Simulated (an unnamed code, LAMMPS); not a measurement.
**Glassy 65SiO2-14BaO-13ZnO-8K2O (mol %) (426 atoms): where an added charge goes**

Aim: add and remove one electron in glassy 65SiO2-14BaO-13ZnO-8K2O (mol %) (426 atoms), with atoms held and relaxed, and read trapping energy and localisation.

Main program and level: unnamed code; Kohn-Sham DFT, PBE, PAW (set soft_2), plane waves.

### Step 1. The structure

The cell holds 426 atoms: 102 Si, 22 Ba, 20 Zn, 24 K and 258 O. Its edges and angles: a = 18.629 Å, b = 18.629 Å, c = 18.629 Å, α = 90.0°, β = 90.0°, γ = 90.0°. 426 atoms (102 Si, 22 Ba, 20 Zn, 24 K, 258 O) placed at random at 3.06 g/cm³, melted at 4000 K for 10 ps at fixed volume with the Morse and Coulomb pair potential with partial charges (Pedone, Malavasi, Menziani, Cormack and Segre, J. Phys. Chem. B 110, 11780 (2006)). Quenched from 4000 K to 300 K at 500 K/ps and fixed volume, held 10 ps at zero pressure, then minimised at fixed cell.

What the set-up can't give: The quench rate of 500 K/ps is orders of magnitude faster than experiment, which tends to freeze in extra defects. The network of bonds at the start is that of the classical potential that made the cell, and needn't be the one that DFT or experiment would give. The Brillouin zone is sampled at Γ only, in a cell whose shortest periodic width is 19 Å. The levels lack spin–orbit coupling, which is large for the heavy elements here.

### Step 2. Single point at the start

A single point comes first, to see the forces before anything moves.

Contents of input.yaml:

```yaml
crystal:
  lattice:
    - [18.62864, 0.0, 0.0]
    - [0.0, 18.62864, 0.0]
    - [0.0, 0.0, 18.62864]
  atoms:
    - { symbol: Si, position: [0.08806, 0.17015, 0.50465] }
    - { symbol: Si, position: [0.89806, 0.4674, 0.12226] }
    - { symbol: Si, position: [0.4916, 0.66596, 0.33544] }
    - { symbol: Si, position: [0.50532, 0.71905, 0.79705] }
    - { symbol: Si, position: [0.46068, 0.54544, 0.96059] }
    - { symbol: Si, position: [0.88468, 0.05265, 0.22623] }
    - { symbol: Si, position: [0.64288, 0.8675, 0.29746] }
    - { symbol: Si, position: [0.2671, 0.77053, 0.22651] }
    - { symbol: Si, position: [0.29558, 0.88287, 0.83412] }
    - { symbol: Si, position: [0.95334, 0.12959, 0.82671] }
    - { symbol: Si, position: [0.37317, 0.0449, 0.67088] }
    - { symbol: Si, position: [0.61697, 0.17747, 0.96883] }
    - { symbol: Si, position: [0.52414, 0.26478, 0.31621] }
    - { symbol: Si, position: [0.01322, 0.24275, 0.9413] }
    - { symbol: Si, position: [0.15112, 0.47141, 0.35492] }
    - { symbol: Si, position: [0.78194, 0.68767, 0.68233] }
    - { symbol: Si, position: [0.42321, 0.51406, 0.37731] }
    - { symbol: Si, position: [0.3063, 0.26877, 0.70951] }
    - { symbol: Si, position: [0.40222, 0.82634, 0.7242] }
    - { symbol: Si, position: [0.26034, 0.31713, 0.86772] }
    - { symbol: Si, position: [0.12231, 0.45977, 0.0701] }
    - { symbol: Si, position: [0.32698, 0.86622, 0.34423] }
    - { symbol: Si, position: [0.06889, 0.64695, 0.87684] }
    - { symbol: Si, position: [0.18322, 0.94576, 0.36122] }
    - { symbol: Si, position: [0.43944, 0.14309, 0.5606] }
    - { symbol: Si, position: [0.36466, 0.14821, 0.9543] }
    - { symbol: Si, position: [0.59734, 0.3404, 0.18329] }
    - { symbol: Si, position: [0.86237, 0.97801, 0.64728] }
    - { symbol: Si, position: [0.10635, 0.36907, 0.87311] }
    - { symbol: Si, position: [0.67204, 0.85587, 0.9813] }
    - { symbol: Si, position: [0.17452, 0.23924, 0.6252] }
    - { symbol: Si, position: [0.27437, 0.53338, 0.71557] }
    [... 388 atom lines left out ...]
    - { symbol: O, position: [0.40373, 0.8942, 0.36206] }
    - { symbol: O, position: [0.76162, 0.72383, 0.16284] }
    - { symbol: O, position: [0.46424, 0.84775, 0.1264] }
    - { symbol: O, position: [0.52352, 0.38248, 0.16964] }
    - { symbol: O, position: [0.73404, 0.6116, 0.42752] }
    - { symbol: O, position: [0.36809, 0.58775, 0.18195] }
kpoints:
  mp_grid: { grid: [1, 1, 1] }
hamiltonian:
  xc: pbe
scf:
  occupations: { method: fixed }
output:
  forces: true
```

On the command line:

```
> dft run input.yaml --threads 9 --pin off --max-ram 76800MiB --backend cuda --events-out ev --progress --plain --runs-dir out
```

The program printed:

```text
[...]
Pseudopotentials: kind: paw
Pseudopotential: Si, paw, valence charge 4, recommended cutoff 420 eV (normal), Si.paw
Pseudopotential: Ba, paw, valence charge 10, recommended cutoff 420 eV (normal), Ba.paw
Pseudopotential: Zn, paw, valence charge 12, recommended cutoff 420 eV (normal), Zn.paw
Pseudopotential: K, paw, valence charge 9, recommended cutoff 420 eV (normal), K.paw
Pseudopotential: O, paw, valence charge 6, recommended cutoff 420 eV (normal), O.paw
[... 5 lines on functional and potentials left out ...]
device memory: the entry about to start is reckoned to put 25.2 GiB on a device that reports 52.6 GiB free
GPU FFT provider: cuFFT
GPU libraries: cuBLAS 13.8.2, cuFFT 12.4.0, cuSOLVER 12.3.4
Crystal: 426 atoms, lattice volume = 6464.627 Å³
Basis set: ecut = 420 eV, 126419 PW (Γ), exchange–correlation on 250×250×250 points (8 copies of the dense FFT grid, shifted against one another)
Bands: 1742, of which v1, the nominal top of the filled ones, is band 1316 counted from 1 (1315 counted from 0)
Symmetry: 1 space group operations
Space group: P1 (ITA 1), of the structure as read, at distance tolerance 1.9e-4 Å
k-points: 1
[... 11 lines on functional and potentials left out ...]
Initial density: superposition of atomic densities (neutral atoms: chi_scale 0, normalization atom), corrected by the library's trained network
Initial wavefunctions: pseudopotential atomic-orbital guess
GPU buffer pool allocated for 1953125 grid points (all kernels)
GPU transforms: local potential and band sums: pruned to the plane-wave sphere, on 125×125×125
[...]
SCF iter   1: F=—  HF=-445854.789743 eV  |F-HF|=—  |Δ(HF+E_count)|=         —  Δρ=2.01e-3  dr2=4.76e-1  ethr=1.77e-3  ⟨swp⟩=5.0  Hψ=5863  notcnv=0  defer=422
preconditioner: auto → Resta (q_TF=auto, 2.349 Å⁻¹)  ε∞=3.3  [insulator: Δε(μ)=2.598 eV  Ē_g=15.208 eV  n_scr=1364 (ndim 8)  ℏωp=23.3 eV  f_vac=0.151  ε∞_Penn≈3.3]
[...]
SCF iter   9: F=—  HF=-445854.754307 eV  |F-HF|=—  |Δ(HF+E_count)|=   2.73e-6  Δρ=5.92e-6  dr2=2.15e-6  ethr=3.07e-10  ⟨swp⟩=2.0  Hψ=2638  notcnv=0  defer=424
SCF iter  10: F=-445854.754307 eV  HF=-445854.754307 eV  |F-HF|=1.11e-7  |Δ(HF+E_count)|=   3.44e-7  Δρ=2.13e-6  dr2=3.20e-7  ethr=3.80e-11  ⟨swp⟩=4.0  Hψ=4889  notcnv=0
SCF 1 converged in 10 iterations: F = -445854.754307 eV  dr2 = 3.20e-7
[...]
SCF converged after 10 iterations
Free energy (F): -445854.754307 eV
Harris-Foulkes:  -445854.754307 eV  (|F-HF|=1.11e-7)
Internal energy: -445854.754307 eV  (E = F + TS)
E sigma→0 (E₀):  -445854.754307 eV
Fermi energy:    4.798988 eV
--- Per-component energies (eV) ---
[...]
Σ components = -445854.754307   (vs F -445854.754307, Δ=0.00e0)
--- Forces (eV/Å), atoms counted from 1 ---
  atom   1  Si     0.42798812    -0.37284986     0.13683377
  atom   2  Si    -0.14278613     0.02122940    -0.69489822
  atom   3  Si    -0.53629736    -1.85271924    -1.34080364
  atom   4  Si    -0.52629155     0.03546466    -1.38672414
[...]
atom 426  O      1.02395295     0.01815546     0.29432742
  max |Σ_I F_I| component: 1.39e-4 eV/Å
```

Wall time 6.9 s (1 × NVIDIA H100 80GB HBM3 with 9 threads of AMD EPYC 7R13 (Zen 3), shared host); peak memory 1.7 GiB; 14 s of CPU time.

Reading the cycles: dr2 is the Hartree energy of the density residual (eV), the measure of convergence; HF is the Harris–Foulkes estimate of the energy, which meets the free energy F at convergence.

That memory is the host's; the program planned 25.2 GiB on the GPU.

The r.m.s. force at the start is 0.97 eV/Å.

### Step 3. Relaxation

The atoms are relaxed in the fixed cell, aiming at the force tolerance of the input.

Contents of input.yaml:

```yaml
crystal:
  lattice:
    - [18.62864, 0.0, 0.0]
    - [0.0, 18.62864, 0.0]
    - [0.0, 0.0, 18.62864]
  atoms:
    [... the 426 atom lines of step 2 ...]
kpoints:
  mp_grid: { grid: [1, 1, 1] }
hamiltonian:
  xc: pbe
scf:
  occupations: { method: fixed }
output:
  forces: true
relax:
  f_tol: 0.05
  max_steps: 120
```

The program printed:

```text
The last accepted step is kept in <dir> (removed where the run ends without a failure and the disk answers)
[...]
Pseudopotentials: kind: paw
Pseudopotential: Si, paw, valence charge 4, recommended cutoff 420 eV (normal), Si.paw
Pseudopotential: Ba, paw, valence charge 10, recommended cutoff 420 eV (normal), Ba.paw
Pseudopotential: Zn, paw, valence charge 12, recommended cutoff 420 eV (normal), Zn.paw
Pseudopotential: K, paw, valence charge 9, recommended cutoff 420 eV (normal), K.paw
Pseudopotential: O, paw, valence charge 6, recommended cutoff 420 eV (normal), O.paw
[... 5 lines on functional and potentials left out ...]
device memory: the entry about to start is reckoned to put 25.2 GiB on a device that reports 52.6 GiB free
GPU FFT provider: cuFFT
GPU libraries: cuBLAS 13.8.2, cuFFT 12.4.0, cuSOLVER 12.3.4
Crystal: 426 atoms, lattice volume = 6464.627 Å³
Basis set: ecut = 420 eV, 126419 PW (Γ), exchange–correlation on 250×250×250 points (8 copies of the dense FFT grid, shifted against one another)
Bands: 1742, of which v1, the nominal top of the filled ones, is band 1316 counted from 1 (1315 counted from 0)
Symmetry: 1 space group operations
Space group: P1 (ITA 1), of the structure as read, at distance tolerance 1.9e-4 Å
k-points: 1
[... 11 lines on functional and potentials left out ...]
Initial density: superposition of atomic densities (neutral atoms: chi_scale 0, normalization atom), corrected by the library's trained network
Initial wavefunctions: pseudopotential atomic-orbital guess
GPU buffer pool allocated for 1953125 grid points (all kernels)
GPU transforms: local potential and band sums: pruned to the plane-wave sphere, on 125×125×125
[...]
SCF iter   1: F=—  HF=-445854.789751 eV  |F-HF|=—  |Δ(HF+E_count)|=         —  Δρ=2.01e-3  dr2=4.76e-1  ethr=1.77e-3  ⟨swp⟩=5.0  Hψ=5863  notcnv=0  defer=422
preconditioner: auto → Resta (q_TF=auto, 2.349 Å⁻¹)  ε∞=3.3  [insulator: Δε(μ)=2.598 eV  Ē_g=15.208 eV  n_scr=1364 (ndim 8)  ℏωp=23.3 eV  f_vac=0.151  ε∞_Penn≈3.3]
[...]
SCF iter   6: F=—  HF=-445854.754263 eV  |F-HF|=—  |Δ(HF+E_count)|=   1.11e-4  Δρ=4.33e-5  dr2=1.51e-4  ethr=5.00e-8  ⟨swp⟩=2.0  Hψ=2383  notcnv=0  defer=424
SCF iter   7: F=-445854.754284 eV  HF=-445854.754304 eV  |F-HF|=1.98e-5  |Δ(HF+E_count)|=   4.11e-5  Δρ=2.72e-5  dr2=4.89e-5  ethr=2.37e-9  ⟨swp⟩=2.0  Hψ=5523  notcnv=0
SCF 1 converged in 7 iterations: F = -445854.754284 eV  dr2 = 4.89e-5
[...]
relax step   1: F+E_penalty+E_count = -445854.75428391 eV  Δ(F+E_penalty+E_count) = +0.000e0 eV  max|allowed force component| = 3.225e0 eV/Å  Δτ_max = 0.0000 Å  (7 SCF iters, dr2 threshold 6.25e-5 eV, accepted)
[...]
relax step   2: F+E_penalty+E_count = -445866.78160827 eV  Δ(F+E_penalty+E_count) = -1.203e1 eV  max|allowed force component| = 1.907e0 eV/Å  Δτ_max = 0.1953 Å  (8 SCF iters, dr2 threshold 1.00e-4 eV, accepted)
[...]
relax step   5: F+E_penalty+E_count = -445876.80674277 eV  Δ(F+E_penalty+E_count) = -1.344e0 eV  max|allowed force component| = 5.048e-1 eV/Å  Δτ_max = 0.1940 Å  (7 SCF iters, dr2 threshold 1.00e-4 eV, accepted)
[...]
relax step  10: F+E_penalty+E_count = -445878.28465755 eV  Δ(F+E_penalty+E_count) = -5.188e-2 eV  max|allowed force component| = 3.195e-1 eV/Å  Δτ_max = 0.0893 Å  (7 SCF iters, dr2 threshold 2.07e-5 eV, accepted)
[...]
relax step  15: F+E_penalty+E_count = -445878.73084470 eV  Δ(F+E_penalty+E_count) = -1.376e-1 eV  max|allowed force component| = 4.319e-1 eV/Å  Δτ_max = 0.1946 Å  (7 SCF iters, dr2 threshold 5.12e-5 eV, accepted)
[...]
relax step  18: F+E_penalty+E_count = -445878.84380556 eV  Δ(F+E_penalty+E_count) = -3.676e-3 eV  max|allowed force component| = 2.394e-1 eV/Å  Δτ_max = 0.1053 Å  (10 SCF iters, accepted)
Step cancelled. What follows is not a result of the run: it is the report of the last solve that finished, which converged after 10 SCF iterations.
Free energy (F): -445878.843806 eV
Harris-Foulkes:  -445878.843806 eV  (|F-HF|=5.82e-11)
Internal energy: -445878.843806 eV  (E = F + TS)
E sigma→0 (E₀):  -445878.843806 eV
Fermi energy:    4.512155 eV
--- Per-component energies (eV) ---
[...]
Σ components = -445878.843806   (vs F -445878.843806, Δ=0.00e0)
--- Forces (eV/Å), atoms counted from 1 ---
  atom   1  Si     0.00731740    -0.02183792     0.02629538
  atom   2  Si    -0.01705757     0.03147787    -0.00261231
  atom   3  Si    -0.01389022    -0.04412706     0.02979893
  atom   4  Si    -0.00339454    -0.01204001    -0.00372832
[...]
atom 426  O     -0.03507189     0.00452081    -0.01402633
  max |Σ_I F_I| component: 5.20e-5 eV/Å
End of that report.
this run last wrote the structure of step 18 to <dir>
Error: SIGTERM received: cancelled by the caller after 18 completed ionic steps
```

The job ended after 1.7 min (1 × NVIDIA H100 80GB HBM3 with 9 threads; peak memory 1.8 GiB).

That memory is the host's; the program planned 25.2 GiB on the GPU.

The relaxation was stopped at its limit after 18 steps, 24.1 eV below its start, with a largest force component of 0.24 eV/Å.

[end of part 1 of 4]

[Logs are printed without paths, hosts, clocks, repeated set-up lines and the standing remarks that a program may print on its own settings, such as how far it seeks lower states.]

[Hosts, paths, dates, database ids (printed as entryN), source tags and the programs' standing remarks are cut or masked in the printed files.]
